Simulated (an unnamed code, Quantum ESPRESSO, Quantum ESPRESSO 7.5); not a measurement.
# Ni(111), 5 layers: vacuum level and surface dipole

Aim: the work function of each face of Ni(111), 5 layers, and how it moves with functional, pseudopotentials and boundary condition.

Main program and level: Quantum ESPRESSO 7.5; plane-wave DFT, PBE, GBRV ultrasoft pseudopotentials (geometry and cross-check by the unnamed code with PAW datasets; geometry under PBE).

**Measured values to reproduce.**

For Ni (clean (111) face), “Anisotropic work function of elemental crystals” (2019, arxiv:1902.07811) quotes earlier work: work function (clean (111) face) 5.36 eV.

## Step 1: The starting structure

The cell holds 5 atoms: 5 Ni. Its edges and angles: a = 2.489 Å, b = 2.489 Å, c = 24.129 Å, α = 90.0°, β = 90.0°, γ = 60.0°. It derives from Ni. Vacuum lies along c.

## Step 2: Geometry from the unnamed code

A relaxation in the unnamed code fixes the structure of this slab for the runs on it.

Contents of input.yaml:

```yaml
crystal:
  lattice:
    - [2.4890158698, 0.0, 0.0]
    - [1.2445079349, 2.1555509736, 0.0]
    - [0.0, 0.0, 24.1290917902]
  atoms:
    - { symbol: Ni, position: [0.6666666667, 0.6666666667, 0.3315499841], spin: 0.7 }
    - { symbol: Ni, position: [0.0, 0.0, 0.4157749921], spin: 0.7 }
    - { symbol: Ni, position: [0.3333333333, 0.3333333333, 0.5], spin: 0.7 }
    - { symbol: Ni, position: [0.6666666667, 0.6666666667, 0.5842250079], spin: 0.7 }
    - { symbol: Ni, position: [0.0, 0.0, 0.6684500159], spin: 0.7 }
magnetization:
  spin_polarized: true
kpoints:
  mp_grid: { grid: [12, 12, 1] }
hamiltonian:
  xc: pbe
scf:
  occupations: { method: fermi_dirac, width: 0.1 }
  convergence: { dr2_threshold: 1.0e-08 }
efield:
  axis: 3
  dipole_correction: true
  ramp_position: 0.97
  ramp_width: 0.04
relax:
  f_tol: 0.01
  constraints: [{ sites: [2] }]
output:
  write_potential: true
  write_density: true
  volumetric_format: npy
```

On the command line:

```
> dft run input.yaml --threads 8 --pin off --max-ram 16384MiB --backend cpu --events-out ev --progress --plain --runs-dir out
```

Numbers of over 12 decimals in the logs are rounded to 6 here.

The log of the run:

```text
Engine: dft, aarch64-unknown-linux-gnu
Pseudopotentials: kind: paw
Pseudopotential: Ni, paw, valence charge 18, recommended cutoff 420 eV (normal), Ni.paw
Functional definition: PBE
  parameter kappa = 0.804
  parameter beta = 0.066725
  exchange = pbe_x(kappa = kappa, mu = beta*pi^2/3)
  correlation = pbe_c(beta = beta)
Crystal: 5 atoms, lattice volume = 129.457 Å³
Basis set: ecut = 420 eV, 2439 PW (Γ), exchange–correlation on 36×36×324 points (8 copies of the dense FFT grid, shifted against one another)
Bands: 57, of which v1, the nominal top of the filled ones, is band 45 counted from 1 (44 counted from 0)
Symmetry: 6 space group operations
k-points: 19 of 144 (time reversal used)
Non-local potential: Ni, projectors of the file, l = 0: 3, l = 1: 2, l = 2: 3, l = 3: 1
PAW form: soft (Blöchl's): semilocal exchange-correlation on the pseudo side does not see the compensation charge
PAW one-centre angular grid: Ni, 590 points (default); XC on 64 Gauss nodes
Initial density: superposition of atomic densities (neutral atoms: chi_scale 0, normalization atom)
Starting moments: Σ|m| = 3.5 μB on 5 of 5 sites
Initial wavefunctions: pseudopotential atomic-orbital guess
Functional: x = pbe(κ = 0.804, μ = 0.219515), c = pbe(β = 0.066725)
SCF iter   1: F=—  HF=-29192.908023 eV  |F-HF|=—  |Δ(HF+E_count)|=         —  Δρ=3.43e-2 (↑1.16e-2 ↓3.43e-2)  dr2=3.45e0  dr2_m=3.35e-1  M=3.729 μB ∫|m|=3.912 μB  β_m=1.00  ethr=3.10e-3  p=-0.000 e·Å  D=-5.80e-6 V/Å  ΔV_dip=0.00 eV  dr2_dipole=1.17e-7  V_vac-E_F(+/−)=7.30/7.30 eV  ⟨swp⟩=9.3  Hψ=10288  notcnv=0  defer=34
Mixer restart at iter 1: flushing history
efield: sawtooth ramp at fractional position 0.9700 (set: `efield.ramp_position`, or a place that a band, a saddle search or an elastic batch's reference lends), width 0.0400; the density the first Hamiltonian is built on has a dipole p = -0.000 e·Å; the dipole correction subtracts the counter field D = -5.80e-6 V/Å, which shifts the + side's vacuum level by +0.00 eV against the − side's; the planar-averaged density in the ramp window peaks in size at 6.4e-6 e/Å³
preconditioner: auto → LDOS  [metal: Δε(μ)=0.029 eV  Ē_g=7.771 eV  σ=0.100 eV  W_gap=0.07  n_scr=18 (ndim 8)  ℏωp=23.1 eV  f_vac=0.529  D(μ)=9.55/eV (n_scr^D=130)]
spin=Collinear: LDOS preconditioning applied to the charge; magnetization (m = ρ↑ − ρ↓) channel mixes plain (no charge-response kernel on spin).
SCF iter   2: F=—  HF=-29193.446998 eV  |F-HF|=—  |Δ(HF+E_count)|=   5.39e-1  Δρ=1.35e-2 (↑1.35e-2 ↓1.05e-2)  dr2=5.48e-1  dr2_m=7.45e-3  M=3.654 μB ∫|m|=4.020 μB  β_m=0.31  ethr=3.10e-3  p=-0.000 e·Å  D=-1.56e-4 V/Å  ΔV_dip=0.00 eV  dr2_dipole=2.15e-5  V_vac-E_F(+/−)=6.43/6.42 eV  ⟨swp⟩=2.3  Hψ=3647  notcnv=0  defer=88
density mixer auto → msr1: a metal under ldos (density of states about μ 3.87 of a free-electron gas's, 18 screened modes)
SCF iter   3: F=—  HF=-29195.127481 eV  |F-HF|=—  |Δ(HF+E_count)|=    1.68e0  Δρ=7.29e-3 (↑7.29e-3 ↓5.76e-3)  dr2=1.49e-1  dr2_m=6.14e-3  M=3.645 μB ∫|m|=4.036 μB  β_m=0.52  ethr=6.09e-4  p=-0.000 e·Å  D=-1.50e-4 V/Å  ΔV_dip=0.00 eV  dr2_dipole=3.32e-5  V_vac-E_F(+/−)=6.00/6.00 eV  ⟨swp⟩=2.7  Hψ=3503  notcnv=0  defer=89
SCF iter   4: F=—  HF=-29197.080634 eV  |F-HF|=—  |Δ(HF+E_count)|=         —  Δρ=7.11e-3 (↑5.00e-3 ↓7.11e-3)  dr2=1.21e-1  dr2_m=3.44e-3  M=3.528 μB ∫|m|=3.999 μB  β_m=0.52  ethr=1.65e-4  p=-0.000 e·Å  D=-9.61e-5 V/Å  ΔV_dip=0.00 eV  dr2_dipole=4.73e-6  V_vac-E_F(+/−)=5.40/5.40 eV  ⟨swp⟩=2.9  Hψ=4345  notcnv=0  defer=86
SCF iter   5: F=—  HF=-29197.385151 eV  |F-HF|=—  |Δ(HF+E_count)|=   3.05e-1  Δρ=4.86e-3 (↑2.10e-3 ↓4.86e-3)  dr2=4.22e-2  dr2_m=3.81e-3  M=3.441 μB ∫|m|=3.920 μB  β_m=0.76  ethr=1.35e-4  p=-0.000 e·Å  D=-3.08e-5 V/Å  ΔV_dip=0.00 eV  dr2_dipole=9.29e-9  V_vac-E_F(+/−)=5.24/5.24 eV  ⟨swp⟩=2.2  Hψ=3493  notcnv=0  defer=91
SCF iter   6: F=—  HF=-29197.449799 eV  |F-HF|=—  |Δ(HF+E_count)|=   6.46e-2  Δρ=2.50e-3 (↑1.88e-3 ↓2.50e-3)  dr2=1.35e-2  dr2_m=9.03e-4  M=3.382 μB ∫|m|=3.864 μB  β_m=0.75  ethr=4.69e-5  p=-0.000 e·Å  D=-6.95e-5 V/Å  ΔV_dip=0.00 eV  dr2_dipole=6.13e-6  V_vac-E_F(+/−)=5.12/5.12 eV  ⟨swp⟩=2.1  Hψ=3592  notcnv=0  defer=94
SCF iter   7: F=—  HF=-29197.449038 eV  |F-HF|=—  |Δ(HF+E_count)|=   7.61e-4  Δρ=1.95e-3 (↑1.11e-3 ↓1.95e-3)  dr2=7.64e-3  dr2_m=2.85e-4  M=3.371 μB ∫|m|=3.853 μB  β_m=0.61  ethr=1.50e-5  p=0.000 e·Å  D=5.59e-5 V/Å  ΔV_dip=-0.00 eV  dr2_dipole=5.20e-6  V_vac-E_F(+/−)=5.08/5.08 eV  ⟨swp⟩=2.1  Hψ=4148  notcnv=0  defer=100
SCF iter   8: F=—  HF=-29197.447029 eV  |F-HF|=—  |Δ(HF+E_count)|=   2.01e-3  Δρ=5.66e-4 (↑3.87e-4 ↓5.66e-4)  dr2=4.75e-4  dr2_m=7.51e-5  M=3.375 μB ∫|m|=3.860 μB  β_m=0.64  ethr=8.49e-6  p=0.000 e·Å  D=2.36e-7 V/Å  ΔV_dip=-0.00 eV  dr2_dipole=4.63e-7  V_vac-E_F(+/−)=5.06/5.06 eV  ⟨swp⟩=2.3  Hψ=3648  notcnv=0  defer=100
SCF iter   9: F=—  HF=-29197.447098 eV  |F-HF|=—  |Δ(HF+E_count)|=   6.90e-5  Δρ=3.04e-4 (↑1.17e-4 ↓3.04e-4)  dr2=1.32e-4  dr2_m=2.29e-5  M=3.377 μB ∫|m|=3.862 μB  β_m=0.67  ethr=5.28e-7  p=0.000 e·Å  D=4.83e-6 V/Å  ΔV_dip=-0.00 eV  dr2_dipole=6.16e-8  V_vac-E_F(+/−)=5.07/5.07 eV  ⟨swp⟩=2.9  Hψ=4248  notcnv=0  defer=100
SCF iter  10: F=—  HF=-29197.447089 eV  |F-HF|=—  |Δ(HF+E_count)|=   9.02e-6  Δρ=1.00e-4 (↑4.04e-5 ↓1.00e-4)  dr2=1.17e-5  dr2_m=3.70e-6  M=3.376 μB ∫|m|=3.863 μB  β_m=0.66  ethr=1.46e-7  p=-0.000 e·Å  D=-5.75e-6 V/Å  ΔV_dip=0.00 eV  dr2_dipole=9.36e-10  V_vac-E_F(+/−)=5.06/5.06 eV  ⟨swp⟩=2.0  Hψ=2839  notcnv=0  defer=100
SCF iter  11: F=—  HF=-29197.447088 eV  |F-HF|=—  |Δ(HF+E_count)|=   7.53e-7  Δρ=4.03e-5 (↑3.50e-5 ↓4.03e-5)  dr2=3.76e-6  dr2_m=2.96e-7  M=3.376 μB ∫|m|=3.863 μB  β_m=0.53  ethr=1.30e-8  p=0.000 e·Å  D=1.88e-5 V/Å  ΔV_dip=-0.00 eV  dr2_dipole=1.41e-7  V_vac-E_F(+/−)=5.06/5.06 eV  ⟨swp⟩=2.3  Hψ=3688  notcnv=0  defer=100
SCF iter  12: F=—  HF=-29197.447087 eV  |F-HF|=—  |Δ(HF+E_count)|=   7.00e-7  Δρ=1.11e-5 (↑1.11e-5 ↓8.38e-6)  dr2=2.72e-7  dr2_m=4.87e-8  M=3.376 μB ∫|m|=3.864 μB  β_m=0.56  ethr=4.18e-9  p=-0.000 e·Å  D=-2.35e-6 V/Å  ΔV_dip=0.00 eV  dr2_dipole=2.89e-8  V_vac-E_F(+/−)=5.06/5.06 eV  ⟨swp⟩=2.2  Hψ=3336  notcnv=0  defer=100
SCF iter  13: F=—  HF=-29197.447087 eV  |F-HF|=—  |Δ(HF+E_count)|=   8.62e-8  Δρ=6.15e-6 (↑3.91e-6 ↓6.15e-6)  dr2=1.06e-7  dr2_m=1.84e-8  M=3.376 μB ∫|m|=3.863 μB  β_m=0.63  ethr=3.03e-10  p=0.000 e·Å  D=1.43e-6 V/Å  ΔV_dip=-0.00 eV  dr2_dipole=1.86e-8  V_vac-E_F(+/−)=5.06/5.06 eV  ⟨swp⟩=2.2  Hψ=3318  notcnv=0  defer=100
[...]
SCF iter   4: F=—  HF=-29197.451276 eV  |F-HF|=—  |Δ(HF+E_count)|=   6.62e-5  Δρ=1.99e-4 (↑1.99e-4 ↓1.76e-4)  dr2=4.47e-5  dr2_m=1.56e-5  M=3.384 μB ∫|m|=3.869 μB  β_m=0.52  ethr=1.21e-7  p=0.000 e·Å  D=4.27e-5 V/Å  ΔV_dip=-0.00 eV  dr2_dipole=5.31e-7  V_vac-E_F(+/−)=5.04/5.04 eV  ⟨swp⟩=2.3  Hψ=3417  notcnv=0  defer=100
SCF iter   5: F=—  HF=-29197.451312 eV  |F-HF|=—  |Δ(HF+E_count)|=   3.64e-5  Δρ=7.37e-5 (↑6.22e-5 ↓7.37e-5)  dr2=8.13e-6  dr2_m=3.18e-6  M=3.382 μB ∫|m|=3.867 μB  β_m=0.54  ethr=4.97e-8  p=0.000 e·Å  D=2.36e-5 V/Å  ΔV_dip=-0.00 eV  dr2_dipole=3.35e-8  V_vac-E_F(+/−)=5.04/5.05 eV  ⟨swp⟩=2.2  Hψ=3563  notcnv=0  defer=100
SCF iter   6: F=—  HF=-29197.451318 eV  |F-HF|=—  |Δ(HF+E_count)|=   5.89e-6  Δρ=4.79e-5 (↑4.79e-5 ↓4.49e-5)  dr2=4.32e-6  dr2_m=1.63e-6  M=3.382 μB ∫|m|=3.867 μB  β_m=0.64  ethr=9.03e-9  p=0.000 e·Å  D=1.27e-5 V/Å  ΔV_dip=-0.00 eV  dr2_dipole=1.24e-8  V_vac-E_F(+/−)=5.05/5.05 eV  ⟨swp⟩=2.6  Hψ=3876  notcnv=0  defer=100
SCF iter   7: F=—  HF=-29197.451323 eV  |F-HF|=—  |Δ(HF+E_count)|=   5.05e-6  Δρ=4.56e-5 (↑2.83e-5 ↓4.56e-5)  dr2=3.33e-6  dr2_m=3.75e-7  M=3.381 μB ∫|m|=3.866 μB  β_m=0.56  ethr=4.80e-9  p=-0.000 e·Å  D=-1.19e-7 V/Å  ΔV_dip=0.00 eV  dr2_dipole=2.26e-8  V_vac-E_F(+/−)=5.05/5.05 eV  ⟨swp⟩=2.6  Hψ=3959  notcnv=0  defer=100
SCF iter   8: F=—  HF=-29197.451323 eV  |F-HF|=—  |Δ(HF+E_count)|=   9.56e-9  Δρ=1.45e-5 (↑7.74e-6 ↓1.45e-5)  dr2=5.20e-7  dr2_m=1.10e-7  M=3.381 μB ∫|m|=3.865 μB  β_m=0.65  ethr=3.70e-9  p=-0.000 e·Å  D=-2.92e-6 V/Å  ΔV_dip=0.00 eV  dr2_dipole=9.84e-9  V_vac-E_F(+/−)=5.05/5.05 eV  ⟨swp⟩=2.1  Hψ=3149  notcnv=0  defer=100
SCF iter   9: F=—  HF=-29197.451323 eV  |F-HF|=—  |Δ(HF+E_count)|=   8.92e-8  Δρ=6.69e-6 (↑5.13e-6 ↓6.69e-6)  dr2=3.53e-8  dr2_m=3.73e-8  M=3.380 μB ∫|m|=3.865 μB  β_m=0.80  ethr=5.78e-10  p=-0.000 e·Å  D=-8.79e-7 V/Å  ΔV_dip=0.00 eV  dr2_dipole=2.63e-10  V_vac-E_F(+/−)=5.05/5.05 eV  ⟨swp⟩=2.2  Hψ=3163  notcnv=0  defer=100
SCF iter  10: F=—  HF=-29197.451324 eV  |F-HF|=—  |Δ(HF+E_count)|=   5.78e-8  Δρ=3.49e-6 (↑3.49e-6 ↓1.84e-6)  dr2=1.67e-8  dr2_m=4.91e-9  M=3.380 μB ∫|m|=3.865 μB  β_m=0.82  ethr=3.92e-11  p=-0.000 e·Å  D=-1.12e-7 V/Å  ΔV_dip=0.00 eV  dr2_dipole=2.70e-10  V_vac-E_F(+/−)=5.05/5.05 eV  ⟨swp⟩=2.7  Hψ=4141  notcnv=0  defer=100
SCF iter  11: F=—  HF=-29197.451324 eV  |F-HF|=—  |Δ(HF+E_count)|=   1.80e-9  Δρ=1.68e-6 (↑1.54e-6 ↓1.68e-6)  dr2=1.76e-8  dr2_m=1.01e-9  M=3.380 μB ∫|m|=3.865 μB  β_m=0.72  ethr=1.85e-11  p=-0.000 e·Å  D=-1.56e-6 V/Å  ΔV_dip=0.00 eV  dr2_dipole=4.69e-9  V_vac-E_F(+/−)=5.05/5.05 eV  ⟨swp⟩=3.0  Hψ=4318  notcnv=0  defer=100
SCF iter  12: F=—  HF=-29197.451324 eV  |F-HF|=—  |Δ(HF+E_count)|=  9.60e-10  Δρ=1.23e-6 (↑1.16e-6 ↓1.23e-6)  dr2=6.32e-9  dr2_m=6.72e-10  M=3.380 μB ∫|m|=3.865 μB  β_m=0.62  ethr=1.85e-11  p=0.000 e·Å  D=6.43e-7 V/Å  ΔV_dip=-0.00 eV  dr2_dipole=1.60e-9  V_vac-E_F(+/−)=5.05/5.05 eV  ⟨swp⟩=2.0  Hψ=3112  notcnv=0  defer=100
SCF iter  13: F=—  HF=-29197.451324 eV  |F-HF|=—  |Δ(HF+E_count)|=  4.37e-11  Δρ=1.54e-6 (↑3.23e-7 ↓1.54e-6)  dr2=1.35e-8  dr2_m=6.43e-10  M=3.380 μB ∫|m|=3.865 μB  β_m=0.80  ethr=7.03e-12  p=-0.000 e·Å  D=-3.15e-8 V/Å  ΔV_dip=0.00 eV  dr2_dipole=5.38e-9  V_vac-E_F(+/−)=5.05/5.05 eV  ⟨swp⟩=2.0  Hψ=3070  notcnv=0  defer=100
SCF iter  14: F=-29197.451324 eV  HF=-29197.451324 eV  |F-HF|=3.17e-9  |Δ(HF+E_count)|=  3.35e-10  Δρ=7.09e-7 (↑2.28e-7 ↓7.09e-7)  dr2=2.66e-9  dr2_m=1.09e-10  M=3.380 μB ∫|m|=3.865 μB  ethr=7.03e-12  p=-0.000 e·Å  D=-2.46e-8 V/Å  ΔV_dip=0.00 eV  dr2_dipole=6.73e-10  V_vac-E_F(+/−)=5.05/5.05 eV  ⟨swp⟩=6.7  Hψ=12170  notcnv=0
SCF 3 converged in 14 iterations: F = -29197.451324 eV  dr2 = 2.66e-9
  greatest PAW one-centre occupation: 1.001 electrons in one spin orbital (limit 2), on the Ni atom at site 0 (counted from 0), in its partial waves of l = 1
relax step   3: F+E_penalty+E_count = -29197.45132352 eV  Δ(F+E_penalty+E_count) = -1.469e-3 eV  max|allowed force component| = 3.427e-3 eV/Å  Δτ_max = 0.0163 Å  (14 SCF iters, accepted)
NSCF: frozen V_eff on 19 k-points
the band table was solved once a step of the walk had ended and its energy, with any forces and stress, was formed, with the checks that follow a solve (11119 applications of the Hamiltonian). They found nothing against the state; the energy, forces and stress were not computed again (output.eigenvalues in the input reference)
WARN: The output density's exchange-correlation potential varies sharply where the density is thin. Do not read a vacuum level from v_tot or v_xc, or from such a field of the output density. On a cell that repeats whose density bears no net charge and no dipole along the vacuum's axis use v_es (v_loc + v_h of the components); under efield.dipole_correction with no amplitude use v_es + v_field, which holds any externa [...]
SCF converged after 14 iterations
Magnetization: 3.3803 μB (46.6902 up, 43.3098 down)
Absolute magnetization: 3.8689 μB (∫|ρ↑−ρ↓|, with the PAW one-centre terms)
Spin contamination: 0.0466 ħ² per cell (⟨S²⟩ above its minimum at these occupations)
Per-site moments (μB) at R_I (Å): [(0.724788, 1.017234), (0.726176, 1.017234), (0.682936, 1.026515), (0.726174, 1.017233), (0.724783, 1.017233)]
Free energy (F): -29197.451324 eV
Harris-Foulkes:  -29197.451324 eV  (|F-HF|=3.17e-9)
Internal energy: -29197.169622 eV  (E = F + TS)
E sigma→0 (E₀):  -29197.310473 eV
Entropy (-TS):   -0.281702 eV (-56.340 meV/atom)
Fermi energy:    4.768008 eV
Dipole field:    D = -0.000043 V/Å  (p = -0.000031 e·Å, saw-weighted, corrected)
Work function:   Φ+ = 5.0522 eV   Φ− = 5.0512 eV
Levels:          The Fermi level and band energies are counted from a zero that moves with the ramp; work functions are not
--- Per-component energies (eV) ---
  E_band       = -2618.598060
  E_kinetic    = 1408.302154
  E_local      = -206943.291993  (includes V_loc(G=0)·N_el)
  E_nonlocal   = 3182.753675
  E_hartree    = 101454.570053
  E_xc         = -421.240643
  E_vxc        = -542.923837  (∫ρ·V_xc dr)
  E_paw        = -8152.213205  (= ΣΔE_a)
  E_vpaw       = -2632.587723  (= ΣTr[D̂ρ^β])
  E_aug_tail   = 0.002619  (compensation charges beyond the density's cutoff)
  E_efield     = 0.000000  (sawtooth field / dipole correction)
  E_vefield    = 0.000942  (∫n·V_field dr)
  E_ewald      = 80273.947719
  E_smearing   = -0.281702  (= −TS)
  E_closure    = -0.000000  (closes the sum)
  Σ components = -29197.451324   (vs F -29197.451324, Δ=0.00e0)
--- Forces (eV/Å), atoms counted from 1 ---
  atom   1  Ni    -0.00000000     0.00000000    -0.00296839
  atom   2  Ni    -0.00000000    -0.00000000     0.00342685
  atom   3  Ni    -0.00000000     0.00000000    -0.00002367
  atom   4  Ni    -0.00000000     0.00000000    -0.00342046
  atom   5  Ni     0.00000000    -0.00000000     0.00299257
  max |Σ_I F_I| component: 6.90e-6 eV/Å
--- Band table (eV; the first three rows and the last of 38) ---
  k-point 0 ↑: bands = [... 41 lower, 3.4832, 3.4832, 3.7221, 3.7221, 4.0111, 4.0111, 4.1279, 4.1279, ... 8 higher]
  k-point 1 ↑: bands = [... 41 lower, 3.5134, 3.5176, 3.5233, 3.6528, 3.7297, 4.0127, 4.0287, 4.1332, ... 8 higher]
  k-point 2 ↑: bands = [... 41 lower, 3.2875, 3.3637, 3.5218, 3.7428, 3.7460, 4.0142, 4.1467, 4.5607, ... 8 higher]
  k-point 18 ↓: bands = [... 41 lower, 4.7447, 4.8464, 4.8740, 4.8740, 9.7813, 9.7813, 9.9891, 10.1349, ... 8 higher]
--- Relaxed structure (3 steps of the walk, 3 accepted, 0 SCFs on fresh bases) ---
  F+E_penalty+E_count = -29197.45132352 eV   max|allowed force component| = 3.427e-3 eV/Å
  atoms:
    - { symbol: Ni, position: [0.666667, 0.666667, 0.332745] }
    - { symbol: Ni, position: [0, 0, 0.415800] }
    - { symbol: Ni, position: [0.333333, 0.333333, 0.500000] }
    - { symbol: Ni, position: [0.666667, 0.666667, 0.584200] }
    - { symbol: Ni, position: [-1.4853524677418462e-18, 0, 0.667255] }
```

Elapsed: 17 s, on 8 threads of Arm Neoverse V2, shared host; peak memory 0.71 GiB.

Relaxation path:

```csv
step,energy less that of the first step (eV),largest force component (eV/Å)
1,0.0000,0.1500
2,-0.0028,0.0896
3,-0.0042,0.0034
```

Forces are held to the 6 operations that the run works with; a distortion that breaks them can't arise in this run.

The atoms that moved most (Å):

```csv
atom,dx,dy,dz,length
Ni5,0.000,0.000,-0.029,0.029
Ni1,0.000,0.000,0.029,0.029
```

The relaxed structure:

```xyz
5
Lattice="2.4890 0.0000 0.0000 1.2445 2.1556 0.0000 0.0000 0.0000 24.1291" Properties=species:S:1:pos:R:3
Ni    2.4890    1.4370    8.0288
Ni    0.0000    0.0000   10.0329
Ni    1.2445    0.7185   12.0645
Ni    2.4890    1.4370   14.0962
Ni    0.0000    0.0000   16.1003
```

 Held were the atoms numbered 3; the forces quoted are those on the free ones.

Numbers from this step:

- free energy: -29197.4513 eV
- energy at zero smearing: -29197.3105 eV
- smearing term TS: 0.2817 eV
- Fermi energy: 4.768 eV
- magnetization: 3.380 μB
- absolute magnetization: 3.869 μB
- site moments: 0.7248, 0.7262, 0.6829, 0.7262, 0.7248 μB
- symmetry operations: 6
- work function of the upper face: 5.052 eV
- work function of the lower face: 5.051 eV
- dipole along the normal: -3.10e-5 e·Å

[end of part 1 of 6]

[Logs are printed without paths, hosts, clocks, repeated set-up lines and the standing remarks that a program may print on its own settings, such as how far it seeks lower states.]

[Hosts, paths, dates, database ids (printed as entryN), source tags and the programs' standing remarks are cut or masked in the printed files.]

[Maps of the electrostatic potential energy from the unnamed code leave out the sawtooth potential of an applied field or a dipole correction, so their vacuum need not be flat; planar profiles and work functions include it.]
